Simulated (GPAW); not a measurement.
# C: what the settings do to the optical spectrum

Aim: to see which settings the spectrum of C depends on, and what each costs. The cell comes from an older database entry, whose edges can differ from later determinations, mostly by under a per cent.

Calculated with GPAW 26.7.0; DFT, PBE, plane-wave PAW (GPAW data sets), scalar-relativistic, RPA, optical limit.

The database entry behind the starting cell differs from later determinations by our own check (an axis about 1.2 % long against later determinations), so it need not match the best structure at ambient conditions.

## Step 1: The starting structure

Symmetry: P6_3mc, No. 186, hexagonal system. Conventional cell: a = 2.470 Å, b = 2.470 Å, c = 6.790 Å, α = 90.00°, β = 90.00°, γ = 120.00°. C has 3 C at 1.43 Å nearest. Nearest to C lie 3 C at 1.43 Å.

As a file:

```cif
data_structure
_symmetry_space_group_name_H-M 'P 1'
_symmetry_Int_Tables_number 1
_cell_length_a 2.4700
_cell_length_b 2.4700
_cell_length_c 6.7900
_cell_angle_alpha 90.000
_cell_angle_beta 90.000
_cell_angle_gamma 120.000
_cell_volume 35.88
loop_
_atom_site_label
_atom_site_type_symbol
_atom_site_fract_x
_atom_site_fract_y
_atom_site_fract_z
_atom_site_occupancy
C1 C 0.66667 0.33333 0.50500 1
C2 C 0.33333 0.66667 0.00500 1
C3 C 0.00000 0.00000 0.50000 1
C4 C 0.00000 0.00000 0.00000 1
```

## Step 2: Dielectric function, RPA

Transitions between filled and empty bands, summed over the zone, give the optical response, so mesh, band count and broadening shape it.

The induced potential is part of this response.

Contents of df.py:

```python
from gpaw.response.df import DielectricFunction

df = DielectricFunction('full.gpw', frequencies={'type': 'nonlinear', 'domega0': 0.03, 'omega2': 8},
                        ecut=70,
                        eta=0.12,
                        nbands=30,
                        rate=0.1,
                        txt='df.txt')
for direction in ['x', 'z']:
    df.get_dielectric_function(xc='RPA', direction=direction, filename=f'df_{direction}.csv')
```

The run is started by

```console
> OMP_NUM_THREADS=1 python df.py
```

Numbers of over 12 decimals in the logs are rounded to 6 here.

The program printed:

```text
Using integrator: PointIntegrator
NonLinearFrequencyDescriptor(from 0.000 to 53.918 eV, 475 points)
Nonperiodic BCs:  [False False False]
Using integrator: PointIntegrator
NonLinearFrequencyDescriptor(from 0.000 to 53.918 eV, 475 points)
Nonperiodic BCs:  [False False False]
Using integrator: PointIntegrator

Calculating chi0 body with:
    Ground state adapter containing:
    Number of spins: 1
    Number of kpoints: 1125
    Number of irreducible kpoints: 119
    Number of completely occupied states: 6
    Number of partially occupied states: 10

[...]
Integral kind: spectral function wings

Calculating drude chi0 with:
    Number of frequency points:475
    Plasma frequency decay rate: 0.1 eV

    Ground state adapter containing:
    Number of spins: 1
    Number of kpoints: 1125
    Number of irreducible kpoints: 119
    Number of completely occupied states: 6
    Number of partially occupied states: 10

Symmetries of q_c:
    Direct symmetries (Uq -> q): 6
    Indirect symmetries (TUq -> q): 6
In total 12 allowed symmetries.

119 groups of equivalent kpoints. 89.422222% reduction.

Integral kind: intraband
Plasma frequency:
[[0.73+0.j 0.  -0.j 0.  +0.j]
 [0.  -0.j 0.73+0.j 0.  -0.j]
 [0.  +0.j 0.  -0.j 0.35+0.j]]
```

The job ended after 9.6 s (1 thread of Arm Neoverse V2, shared host; peak memory 0.22 GiB).

Numbers from this step:

```
centre of weight of the strongest loss peak in the window : 6.920 eV
```

The Im ε has structure finer than the step of the table below, so its rows give means over 0.5 eV, whole bins alone (the curve runs from 0.305 to 14.0 eV). Peaks (eV: height): E ∥ x 1.59: 17.8, 2.74: 13.3, 3.89: 17.0, 13.69: 8.98; E ∥ z 3.68: 0.985, 10.88: 2.77, 11.87: 5.83, 13.25: 3.98.

Sum at mesh points, not converged in k. Table of Im ε by photon energy; means over each step:

```csv
photon energy (eV),E ∥ x,E ∥ z
1.0,8.18,0.0578
1.5,11.9,0.197
2.0,8.20,0.580
2.5,8.36,0.509
3.0,8.90,0.369
3.5,8.73,0.720
4.0,14.0,0.722
4.5,7.49,0.420
5.0,3.83,0.241
5.5,2.56,0.167
6.0,1.44,0.119
6.5,1.12,0.0940
7.0,0.817,0.0791
7.5,0.553,0.0720
8.0,0.430,0.0647
8.5,0.328,0.0890
9.0,0.285,0.0972
9.5,0.245,0.126
10.0,0.284,0.253
10.5,0.377,0.927
11.0,0.697,2.43
11.5,2.30,4.75
12.0,3.78,5.00
12.5,3.94,2.47
13.0,6.23,2.94
13.5,7.65,3.49
```

## Step 3: Scissors of 2 eV

The gap is opened by hand; the transitions move up and the static response falls.

df.py: that of step 2 with these lines changed.

```diff
@@ -7,2 +7,3 @@
                         rate=0.1,
+                        eshift=2,
                         txt='df.txt')
```

The run is started by

```console
> OMP_NUM_THREADS=1 python df.py
```

The program printed:

```text
Using integrator: PointIntegrator
NonLinearFrequencyDescriptor(from 0.000 to 53.918 eV, 475 points)
Nonperiodic BCs:  [False False False]

--- standard output ---
[traceback left out]
AssertionError: A rigid energy shift cannot be applied to the conduction bands if there is no band gap
```

Wall time 0.78 s (1 thread); peak memory 0.12 GiB.

The run ended with an error.

The program's message: “AssertionError: A rigid energy shift cannot be applied to the conduction bands if there is no band gap”

## Step 4: Scissors of 3 eV

df.py: that of step 3 with these lines changed.

```diff
@@ -7,3 +7,3 @@
                         rate=0.1,
-                        eshift=2,
+                        eshift=3,
                         txt='df.txt')
```

The run is started by

```console
> OMP_NUM_THREADS=1 python df.py
```

The program printed:

```text
Using integrator: PointIntegrator
NonLinearFrequencyDescriptor(from 0.000 to 53.918 eV, 475 points)
Nonperiodic BCs:  [False False False]

--- standard output ---
[traceback left out]
AssertionError: A rigid energy shift cannot be applied to the conduction bands if there is no band gap
```

Wall time 0.77 s (1 thread); peak memory 0.12 GiB.

The run ended with an error.

The program's message: “AssertionError: A rigid energy shift cannot be applied to the conduction bands if there is no band gap”

## Step 5: ALDA kernel

ALDA on top of RPA lets exchange and correlation respond too.

This step: DFT, PBE, plane-wave PAW (GPAW data sets), scalar-relativistic, linear-response TDDFT with the ALDA kernel, optical limit (GPAW 26.7.0).

df.py: that of step 4 with these lines changed.

```diff
@@ -7,5 +7,4 @@
                         rate=0.1,
-                        eshift=3,
                         txt='df.txt')
 for direction in ['x', 'z']:
-    df.get_dielectric_function(xc='RPA', direction=direction, filename=f'df_{direction}.csv')
+    df.get_dielectric_function(xc='ALDA', direction=direction, filename=f'df_{direction}.csv')
```

The run is started by

```console
> OMP_NUM_THREADS=1 python df.py
```

The program printed:

```text
Using integrator: PointIntegrator
NonLinearFrequencyDescriptor(from 0.000 to 53.918 eV, 475 points)
Nonperiodic BCs:  [False False False]
Using integrator: PointIntegrator
NonLinearFrequencyDescriptor(from 0.000 to 53.918 eV, 475 points)
Nonperiodic BCs:  [False False False]
Using integrator: PointIntegrator

Calculating chi0 body with:
    Ground state adapter containing:
    Number of spins: 1
    Number of kpoints: 1125
    Number of irreducible kpoints: 119
    Number of completely occupied states: 6
    Number of partially occupied states: 10

[...]
Integral kind: spectral function wings

Calculating drude chi0 with:
    Number of frequency points:475
    Plasma frequency decay rate: 0.1 eV

    Ground state adapter containing:
    Number of spins: 1
    Number of kpoints: 1125
    Number of irreducible kpoints: 119
    Number of completely occupied states: 6
    Number of partially occupied states: 10

Symmetries of q_c:
    Direct symmetries (Uq -> q): 6
    Indirect symmetries (TUq -> q): 6
In total 12 allowed symmetries.

119 groups of equivalent kpoints. 89.422222% reduction.

Integral kind: intraband
Plasma frequency:
[[0.73+0.j 0.  -0.j 0.  +0.j]
 [0.  -0.j 0.73+0.j 0.  -0.j]
 [0.  +0.j 0.  -0.j 0.35+0.j]]
```

Run time: 12 s. Hardware: 1 thread; peak memory 0.34 GiB.

This step gave:

```
centre of weight of the strongest loss peak in the window : 6.913 eV
```

The Im ε, E ∥ x has structure finer than the step of the table below, so its rows give means over 0.5 eV, whole bins alone (the curve runs from 0.305 to 14.0 eV). Peaks (eV: height): base run 1.59: 17.8, 2.74: 13.3, 3.89: 17.0, 13.69: 8.98; ALDA kernel 1.59: 17.8, 2.74: 13.4, 3.89: 17.3, 12.18: 5.56, 13.69: 9.03.

The runs together, line E ∥ x. Im ε, E ∥ x against photon energy; means over each step:

```csv
photon energy (eV),base run,ALDA kernel
1.0,8.18,8.19
1.5,11.9,11.9
2.0,8.20,8.24
2.5,8.36,8.43
3.0,8.90,8.99
3.5,8.73,8.85
4.0,14.0,14.1
4.5,7.49,7.48
5.0,3.83,3.83
5.5,2.56,2.56
6.0,1.44,1.44
6.5,1.12,1.12
7.0,0.817,0.819
7.5,0.553,0.557
8.0,0.430,0.434
8.5,0.328,0.332
9.0,0.285,0.290
9.5,0.245,0.252
10.0,0.284,0.295
10.5,0.377,0.395
11.0,0.697,0.757
11.5,2.30,2.52
12.0,3.78,4.05
12.5,3.94,4.03
13.0,6.23,6.34
13.5,7.65,7.70
```

The centre of weight of the strongest loss peak hardly moves (6.920 to 6.913 eV), at about the same cost.

## Step 6: ALDA kernel with scissors of 0.5 eV

df.py: that of step 5 with these lines changed.

```diff
@@ -7,2 +7,3 @@
                         rate=0.1,
+                        eshift=0.5,
                         txt='df.txt')
```

The run is started by

```console
> OMP_NUM_THREADS=1 python df.py
```

The program printed:

```text
Using integrator: PointIntegrator
NonLinearFrequencyDescriptor(from 0.000 to 53.918 eV, 475 points)
Nonperiodic BCs:  [False False False]

--- standard output ---
[traceback left out]
AssertionError: A rigid energy shift cannot be applied to the conduction bands if there is no band gap
```

The job ended after 0.79 s (1 thread; peak memory 0.12 GiB).

The run ended with an error.

The program's message: “AssertionError: A rigid energy shift cannot be applied to the conduction bands if there is no band gap”

## Step 7: ALDA kernel with scissors of 1 eV

df.py: that of step 6 with these lines changed.

```diff
@@ -7,3 +7,3 @@
                         rate=0.1,
-                        eshift=0.5,
+                        eshift=1,
                         txt='df.txt')
```

The run is started by

```console
> OMP_NUM_THREADS=1 python df.py
```

The program printed:

```text
Using integrator: PointIntegrator
NonLinearFrequencyDescriptor(from 0.000 to 53.918 eV, 475 points)
Nonperiodic BCs:  [False False False]

--- standard output ---
[traceback left out]
AssertionError: A rigid energy shift cannot be applied to the conduction bands if there is no band gap
```

It took 0.78 s on 1 thread; peak memory 0.12 GiB.

The run ended with an error.

The program's message: “AssertionError: A rigid energy shift cannot be applied to the conduction bands if there is no band gap”

## Step 8: Summary of results

```
centre of weight of the strongest loss peak in the window, first axis : 6.92 eV
```

**Reading.** The centre of weight of the loss peak changes by under 1 % in “ALDA kernel”. The carriers' damping of 0.1 eV is typed, not computed; it shapes the response at the lowest energies. GPAW's carrier term has the form −ωp²/(ω + i·rate)², which damps like twice the rate and fails at low energy, so the curves leave the lowest energies out. In the base run the sum runs over mesh points 0.20 Å⁻¹ apart with no interpolation, so peaks are partly noise of the mesh, and the Drude plasma energy, a sum over the Fermi surface, isn't converged. Besides steps told in other documents, this task had 10 steps that the program refused or didn't finish; those not told in a step above aren't shown.

[Machine, clock and banner lines and Python warnings are left out of the logs.]

[Logs are printed without paths, hosts, clocks, repeated set-up lines and the standing remarks that a program may print on its own settings, such as how far it seeks lower states.]

[Hosts, paths, dates, database ids (printed as entryN), source tags and the programs' standing remarks are cut or masked in the printed files.]
